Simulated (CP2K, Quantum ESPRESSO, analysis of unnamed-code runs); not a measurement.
# Levels of O_i (8-fold void) in SiO2 (P3_221), rung by rung (CP2K)

Question: at which Fermi levels does O_i (8-fold void) in SiO2 (P3_221) change its charge, and how much of the answer depends on the basis and the functional? The model is a cell of 72 host atoms with 1 O put in.

Calculated with CP2K 2026.2; CP2K Gaussian and plane waves DFT, PBEsol, SR-DZVP basis, GTH potentials; charged supercells in a uniform background, point-charge correction with alignment at far sites; the defect is named by its starting site, which the atom put in leaves on relaxing, at some charges or all; energies and band edges count from a defect-free reference that was run again at each level.

## (1) The structure

The cell holds 73 atoms: 24 Si and 49 O. Cell: a = 9.833 Å, b = 8.516 Å, c = 10.863 Å, α = 90.0°, β = 90.0°, γ = 90.0°. It derives from SiO2 (space group P3_221). Nearest the centre at fractional (0.919, 0.177, 0.410): O73 at 0.00 Å, O44 at 2.13 Å, O13 at 2.16 Å, O70 at 2.27 Å, O46 at 2.31 Å, O54 at 2.44 Å, Si21 at 2.49 Å, Si41 at 2.51 Å.

The host's dielectric constants go in as inputs: (2.46, 2.46, 2.49) for the electrons alone, (4.57, 4.57, 4.79) with the ions, from a response run on this crystal (DFPT, PBEsol, Quantum ESPRESSO) at that run's own cell.

The cell's shortest repeat is 8.5 Å.

The lattice is that of the generated start and is not relaxed at this level, so the cell is under some stress. The defect cells started from host positions that belonged to a slightly different cell and were relaxed from there (far atoms can keep part of that offset, which is not corrected); the defect-free reference was therefore run again, with its atoms relaxed in this cell from the symmetric sites after random displacements of about 0.02 Å, and all energies, band edges, site potentials and the largest displacements by state count from it. The distances above are those of the first positions.

## (2) Band edges

Levels are counted from the valence top, which comes from the defect-free supercell, zone centre alone; the energy of the host comes from the defect-free supercell at the defects' own k-points, so that the host's part of the sampling error cancels.

The reference run again (same program, basis, grids and k-point as the defect cells; input and log not shown here) gives a total energy of -23541.472 eV, 0.892 eV below the mismatched cell, a highest filled level at 1.468 eV and a lowest empty one at 8.101 eV on its own zero.

The gap at this level is 6.63 eV. The plane-wave run of the sampling test gives 5.89 eV with the same functional, on its own k-points and positions; whether basis, potentials, k-points or positions make the difference was not traced.

Test of the sampling: at the zone centre alone the host's energy lies under 1 meV an atom above its value on a dense mesh of the primitive cell, both taken in plane waves, close enough for the relaxations.

## (3) Relaxing each charge state

Each state starts from the atoms near the defect displaced at random, so that no symmetry of the ideal site is imposed. An odd electron count needs spin polarisation, and the total moment is held fixed to keep the state apart from its neighbours in spin. Charge 0 is shown in full.

defect.inp reads:

```
&GLOBAL
  PROJECT defect
  RUN_TYPE GEO_OPT
  PRINT_LEVEL LOW
&END GLOBAL
&FORCE_EVAL
  METHOD QS
  &DFT
    BASIS_SET_FILE_NAME BASIS_MOLOPT
    POTENTIAL_FILE_NAME GTH_POTENTIALS
    UKS T
    MULTIPLICITY 3
    &MGRID
      CUTOFF 500
      REL_CUTOFF 45
      NGRIDS 5
    &END MGRID
    &QS
      METHOD GPW
      EPS_DEFAULT 1.0E-10
      EXTRAPOLATION USE_PREV_P
    &END QS
    &SCF
      SCF_GUESS ATOMIC
      EPS_SCF 1.0E-5
      MAX_SCF 150
      ADDED_MOS 16 16
      CHOLESKY OFF
      EPS_EIGVAL 1.0E-7
      &DIAGONALIZATION ON
        ALGORITHM STANDARD
      &END DIAGONALIZATION
      &MIXING ON
        METHOD BROYDEN_MIXING
        ALPHA 0.2
        BETA 1.5
        NBUFFER 8
      &END MIXING
      &SMEAR ON
        METHOD FERMI_DIRAC
        ELECTRONIC_TEMPERATURE [K] 116.045
        FIXED_MAGNETIC_MOMENT 2
      &END SMEAR
    &END SCF
    &XC
      &XC_FUNCTIONAL
        &GGA_X_PBE_SOL
        &END GGA_X_PBE_SOL
        &GGA_C_PBE_SOL
        &END GGA_C_PBE_SOL
      &END XC_FUNCTIONAL
    &END XC
    &PRINT
      &KPOINTS ON
      &END KPOINTS
      &MULLIKEN ON
        &EACH
          QS_SCF 0
          GEO_OPT 0
          CELL_OPT 0
          MD 0
        &END EACH
        ADD_LAST NUMERIC
      &END MULLIKEN
      &MO ON
        ENERGIES T
        OCCUPATION_NUMBERS T
        &EACH
          QS_SCF 0
          GEO_OPT 0
          CELL_OPT 0
          MD 0
        &END EACH
        ADD_LAST NUMERIC
      &END MO
      &E_DENSITY_CUBE ON
        STRIDE 2 2 2
        &EACH
          QS_SCF 0
          GEO_OPT 0
          CELL_OPT 0
          MD 0
        &END EACH
        ADD_LAST NUMERIC
      &END E_DENSITY_CUBE
      &V_HARTREE_CUBE ON
        STRIDE 2 2 2
        &EACH
          QS_SCF 0
          GEO_OPT 0
          CELL_OPT 0
          MD 0
        &END EACH
        ADD_LAST NUMERIC
      &END V_HARTREE_CUBE
    &END PRINT
  &END DFT
  &SUBSYS
    &CELL
      A 9.8331156000 0.0000000000 0.0000000000
      B 0.0000000000 8.5157280000 0.0000000000
      C 0.0000000000 0.0000000000 10.8632506000
      PERIODIC XYZ
    &END CELL
    &COORD
      Si  1.3466070139 6.2072300000 1.8291719500
      Si  3.7921520139 1.9804900000 1.8318869500
      Si  1.3460820139 2.3065120000 0.0324669500
      Si  3.7857540139 6.5318650000 0.0328599500
      Si  2.2698716637 0.0205631963 3.5840081141
      Si  4.7256520139 4.2592820000 3.6317939500
      O   1.3597226630 7.2850998639 3.0116706531
      O   3.7762980139 3.0711190000 3.0503109500
      O   0.8209529644 3.7704270803 4.8743648030
      O   3.2136930139 7.9417910000 4.8614619500
      O   0.4412573313 1.7205679239 1.2222617987
      O   2.8515640139 5.9733050000 1.2516069500
      O   1.3012337901 1.1952896149 4.2125832137
      O   3.7801970139 5.4585520000 4.2009279500
      O   0.4071710139 6.7453290000 0.6051889500
      O   2.8524510139 2.5227270000 0.6093149500
      O   0.8024313964 4.7781544723 2.3588760483
      O   3.2578750139 0.5546580000 2.4155379500
      Si  1.3424180139 6.2087750000 7.2330539500
      Si  3.7887120139 1.9802900000 7.2327119500
      Si  1.3188262784 2.2823502203 5.4665140630
      Si  3.7838060139 6.5274290000 5.4367959500
      Si  2.2776000139 0.0381500000 9.0315239500
      Si  4.7282710139 4.2609990000 9.0299989500
      O   1.3238090139 7.2963510000 8.4538539500
      O   3.7767920139 3.0725660000 8.4502549500
      O   0.8054910139 3.7272910000 10.2463759500
      O   3.2128470139 7.9462470000 10.2592939500
      O   0.4425410511 1.7158588299 6.6751356107
      O   2.8478810139 5.9686590000 6.6557819500
      O   1.3285810139 1.2356940000 9.5983509500
      O   3.7819620139 5.4608860000 9.5982019500
      O   0.4233327866 6.8042911995 5.9662319736
      O   2.8332175332 2.4940266801 5.9735461359
      O   0.7697110139 4.7905690000 7.8001359500
      O   3.2252010139 0.5613870000 7.8069209500
      Si  6.2283220139 6.2048090000 1.8330519500
      Si  8.7064557052 2.0067401436 1.8108621862
      Si  6.2316810139 2.3089180000 0.0326499500
      Si  8.6584390139 6.5163180000 0.0295789500
      Si  7.1936964141 0.0676455578 3.5941464270
      Si  9.6128045637 4.3005055721 3.6580438519
      O   6.2095262960 7.2602421203 3.0188293673
      O   8.6270011055 3.1038684622 3.0652777553
      O   5.6760382565 3.7707170259 4.8492450800
      O   8.1011557469 7.9940371974 4.8739969024
      O   5.2983270139 1.7488280000 1.2522319500
      O   7.7351120139 5.9682440000 1.2595539500
      O   6.2230961317 1.2865058403 4.2071116341
      O   8.6954345781 5.5095684077 4.2194650333
      O   5.2962500139 6.7506120000 0.6055909500
      O   7.7314154397 2.5310617038 0.6563546649
      O   5.6690910139 4.7840140000 2.4052629500
      O   8.1531648754 0.5303609617 2.3823578000
      Si  6.2358160139 6.2023790000 7.2283819500
      Si  8.6351234308 1.9981049087 7.1959195459
      Si  6.2245593606 2.2614277776 5.4133700749
      Si  8.7138253351 6.5312515842 5.4002132081
      Si  7.1764650139 0.0344380000 9.0300989500
      Si  9.5976660139 4.2495980000 9.0316919500
      O   6.2262390139 7.2926510000 8.4478109500
      O   8.6799092862 3.0433640205 8.4548935070
      O   5.6644570139 3.7238200000 10.2568529500
      O   8.1167780139 7.9407910000 10.2527129500
      O   5.3434992646 1.7454634035 6.6374927889
      O   7.7454550139 5.9703980000 6.6529889500
      O   6.2349800139 1.2363380000 9.5996379500
      O   8.6290080139 5.4235750000 9.6125469500
      O   5.2960590139 6.7485880000 6.0060599500
      O   7.6933887508 2.5388954265 5.9868572030
      O   5.6734370139 4.7831850000 7.8034109500
      O   8.1535232417 0.5924857083 7.7937954761
      O   9.0603226874 1.5262778572 4.4941657754
    &END COORD
    &KIND Si
      BASIS_SET DZVP-MOLOPT-SR-GTH-q4
      POTENTIAL GTH-PBE-q4
    &END KIND
    &KIND O
      BASIS_SET DZVP-MOLOPT-SR-GTH-q6
      POTENTIAL GTH-PBE-q6
    &END KIND
    &PRINT
      &ATOMIC_COORDINATES ON
      &END ATOMIC_COORDINATES
      &CELL ON
      &END CELL
    &END PRINT
  &END SUBSYS
  &PRINT
    &FORCES ON
    &END FORCES
  &END PRINT
&END FORCE_EVAL
&MOTION
  &GEO_OPT
    OPTIMIZER BFGS
    MAX_ITER 80
    MAX_FORCE [eV*angstrom^-1] 0.04
    RMS_FORCE [eV*angstrom^-1] 0.04
    MAX_DR 5.0E-2
    RMS_DR 3.0E-2
  &END GEO_OPT
  &PRINT
    &TRAJECTORY ON
    &END TRAJECTORY
    &CELL ON
    &END CELL
    &FORCES ON
    &END FORCES
    &RESTART OFF
    &END RESTART
    &RESTART_HISTORY OFF
    &END RESTART_HISTORY
  &END PRINT
&END MOTION
```

Launch:

```console
$ OMP_NUM_THREADS=1 cp2k.psmp -i defect.inp -o defect.out
```

Numbers of over 12 decimals in the logs are rounded to 6 here.

The program printed:

```text
CP2K| version string:                                       CP2K version 2026.2
 CP2K| Input file name                                                defect.inp

[...]
GLOBAL| Basis set file name                                        BASIS_MOLOPT
 GLOBAL| Potential file name                                      GTH_POTENTIALS
[...]
GLOBAL| Project name                                                     defect
 GLOBAL| Run type                                                        GEO_OPT
[...]
GLOBAL| Total number of message passing processes                             1
 GLOBAL| Number of threads for this process                                    1
[...]
CELL| Volume [angstrom^3]:                                           909.646650
 CELL| Vector a [angstrom]:       9.833     0.000     0.000   |a| =     9.833116
 CELL| Vector b [angstrom]:       0.000     8.516     0.000   |b| =     8.515728
 CELL| Vector c [angstrom]:       0.000     0.000    10.863   |c| =    10.863251
 CELL| Angle (b,c), alpha [degree]:                                    90.000000
 CELL| Angle (a,c), beta  [degree]:                                    90.000000
 CELL| Angle (a,b), gamma [degree]:                                    90.000000
 CELL| Numerically orthorhombic:                                             YES
 CELL| Periodicity                                                           XYZ

[...]
TOTAL NUMBERS AND MAXIMUM NUMBERS

  Total number of            - Atomic kinds:                                   2
                             - Atoms:                                         73
                             - Shell sets:                                    73
                             - Shells:                                       365
                             - Primitive Cartesian functions:                341
                             - Cartesian basis functions:                   1022
                             - Spherical basis functions:                    949

  Maximum angular momentum of- Orbital basis functions:                        2
                             - Local part of the GTH pseudopotential:          2
                             - Non-local part of the GTH pseudopotential:      2

 MODULE QUICKSTEP: ATOMIC COORDINATES IN ANGSTROM

   Atom Kind Element         X             Y             Z       Z(eff)     Mass
[... as in the input ...]

 SCF PARAMETERS         Density guess:                                    ATOMIC
                        --------------------------------------------------------
                        max_scf:                                             150
                        max_scf_history:                                       0
                        max_diis:                                              4
                        --------------------------------------------------------
                        eps_scf:                                        1.00E-05
                        eps_scf_history:                                0.00E+00
                        eps_diis:                                       1.00E-01
                        eps_eigval:                                     1.00E-07
                        --------------------------------------------------------
                        level_shift [a.u.]:                             0.000000
                        added MOs                                        16   16
                        --------------------------------------------------------
                        Mixing method:                            BROYDEN_MIXING
                                                charge density mixing in g-space
                        --------------------------------------------------------
                        Smear method:                                FERMI_DIRAC
                        Electronic temperature [K]:                        116.0
                        Electronic temperature [a.u.]:                  3.67E-04
                        Accuracy threshold:                             1.00E-10
                        Fixed magnetic moment set to:                        2.0
                        --------------------------------------------------------
                        No outer SCF

 BFGS| Use rational function optimization for step estimation:                NO
 BFGS| Use model Hessian for initial guess:                                  YES
 BFGS| Restart Hessian:                                                       NO
 BFGS| Trust radius:                                                       0.472

[...]
***                     STARTING GEOMETRY OPTIMIZATION                      ***
 ***                                   BFGS                                  ***
[...]
Extrapolation method: initial_guess

 Spin 1

 Number of electrons:                                                        196
 Number of occupied orbitals:                                                196
 Number of molecular orbitals:                                               212

 Spin 2

 Number of electrons:                                                        194
 Number of occupied orbitals:                                                194
[...]
***                    GEOMETRY OPTIMIZATION COMPLETED                      ***
[...]
write_final_structure: Optimization converged, writing XYZ file gladly:
  defect-FINAL-1_21.xyz

 write_final_structure: Optimization converged, writing CIF file gladly:
  defect-FINAL-1_21.cif

 write_final_structure: Done!

                    Reevaluating energy at the minimum

 Extrapolation method: previous_p

 Spin 1

 Number of electrons:                                                        196
 Number of occupied orbitals:                                                196
 Number of molecular orbitals:                                               212

 Spin 2

 Number of electrons:                                                        194
 Number of occupied orbitals:                                                194
 Number of molecular orbitals:                                               210

 Number of orbital functions:                                                949
 Number of independent orbital functions:                                    949

 SCF WAVEFUNCTION OPTIMIZATION

  Step     Update method    Convergence         Total energy    Change
  ------------------------------------------------------------------------------
     1 Broy./Diag. 0.20E+00     0.00001327      -880.9274536942 -8.81E+02
     2 Broy./Diag. 0.20E+00     0.00000320      -880.9274521063  1.59E-06

  *** SCF run converged in     2 steps ***

  Electronic density on regular grids:       -389.9999999985        0.0000000015
  Core density on regular grids:              389.9999999758       -0.0000000242
  Total charge density on r-space grids:       -0.0000000227
  Total charge density g-space grids:          -0.0000000227

  Overlap energy of the core charge distribution:               6.31972e-07
  Self energy of the core charge distribution:              -2280.975965
  Core Hamiltonian energy:                                    641.897346
  Hartree energy:                                             960.409956
  Exchange-correlation energy:                               -202.258789
  Electronic entropic energy:                                  -0.000000
  Fermi energy:                                                 0.202077

  Total energy:                                              -880.927452
  Total energy (extrapolated to T->0):                       -880.927452

 MO| ALPHA EIGENVALUES AND OCCUPATION NUMBERS
 MO|
 MO|  Index      Eigenvalue [a.u.]        Eigenvalue [eV]             Occupation
 [... lower levels ...]
 MO|    187               0.048091               1.308614               1.000000
 MO|    188               0.048744               1.326388               1.000000
 MO|    189               0.049566               1.348768               1.000000
 MO|    190               0.050228               1.366760               1.000000
 MO|    191               0.052605               1.431452               1.000000
 MO|    192               0.054437               1.481315               1.000000
 MO|    193               0.055885               1.520703               1.000000
 MO|    194               0.057090               1.553505               1.000000
 MO|    195               0.058418               1.589630               1.000000
 MO|    196               0.062751               1.707544               1.000000
[...]
MO| Sum:                                                             196.000000
 MO| E(Fermi):            0.290382 a.u.          7.901690 eV
 MO| Band gap:            0.239348 a.u.          6.512994 eV

 MO| BETA EIGENVALUES AND OCCUPATION NUMBERS
 MO|
 MO|  Index      Eigenvalue [a.u.]        Eigenvalue [eV]             Occupation
 [... lower levels ...]
[...]
MO|    206               0.380832              10.362976               0.000000
 MO|    207               0.383598              10.438239               0.000000
 MO|    208               0.386017              10.504052               0.000000
 MO|    209               0.387134              10.534455               0.000000
 MO|    210               0.387461              10.543350               0.000000
 MO| Sum:                                                             194.000000
 MO| E(Fermi):            0.113773 a.u.          3.095914 eV
 MO| Band gap:            0.057267 a.u.          1.558313 eV

  Integrated spin density:                                          2.0000000000
  Integrated absolute spin density:                                 2.1098170832

 The sum of alpha and beta density is written in Cube    file format to the file:

 defect-ELECTRON_DENSITY-1_21.cube

 The spin density is written in Cube    file format to the file:

 defect-SPIN_DENSITY-1_21.cube

 !-----------------------------------------------------------------------------!
                     Mulliken Population Analysis

 #  Atom  Element  Kind  Atomic population (alpha,beta) Net charge  Spin moment
       1     Si       1         1.561361     1.561123     0.877516     0.000237
       2     Si       1         1.557490     1.557714     0.884796    -0.000223
       3     Si       1         1.557525     1.557669     0.884806    -0.000144
       4     Si       1         1.561306     1.561287     0.877407     0.000019
       5     Si       1         1.565958     1.560053     0.873989     0.005905
       6     Si       1         1.557126     1.557218     0.885656    -0.000092
       7     O        2         3.221626     3.220995    -0.442621     0.000631
       8     O        2         3.219332     3.219004    -0.438336     0.000328
       9     O        2         3.215852     3.206934    -0.422785     0.008918
      10     O        2         3.216970     3.214676    -0.431646     0.002294
[...]
69     O        2         3.218540     3.218485    -0.437024     0.000055
      70     O        2         3.255888     3.177895    -0.433782     0.077993
      71     O        2         3.218519     3.218287    -0.436806     0.000233
      72     O        2         3.217511     3.217014    -0.434525     0.000497
      73     O        2         3.794807     2.281786    -0.076593     1.513021
 # Total charge and spin      196.000000   194.000000    -0.000000     2.000000

 !-----------------------------------------------------------------------------!

 ENERGY| Total FORCE_EVAL ( QS ) energy [hartree]           -880.927452
```

Elapsed: 2.4 h, on 1 thread of Arm Neoverse V1, shared host; peak memory 2.9 GiB.

The trajectory file begins after the first move, so step 0 below is not the start; the moves count from the displaced start. The last entry is the final structure solved once more.

(Part 1 of 3 ends here.)

[Logs are printed without paths, hosts, clocks, repeated set-up lines and the standing remarks that a program may print on its own settings, such as how far it seeks lower states.]

[Hosts, paths, dates, database ids (printed as entryN), source tags and the programs' standing remarks are cut or masked in the printed files.]

[For some hosts the program warned that the k-mesh of the response run may be too coarse for force constants and the static dielectric constant; such warnings are not shown here.]

[Charge tables in the logs are Mulliken or Hirshfeld populations, whose sizes and signs can differ; where basis functions stand at a vacancy, SIESTA counts their charge against the missing atom's valence.]

[In relaxation paths of CP2K, step 0 can be the structure after the first move, since the trajectory file begins there, and the last row can be the final structure solved once more.]

[This study's Quantum ESPRESSO runs used version 7.5.]
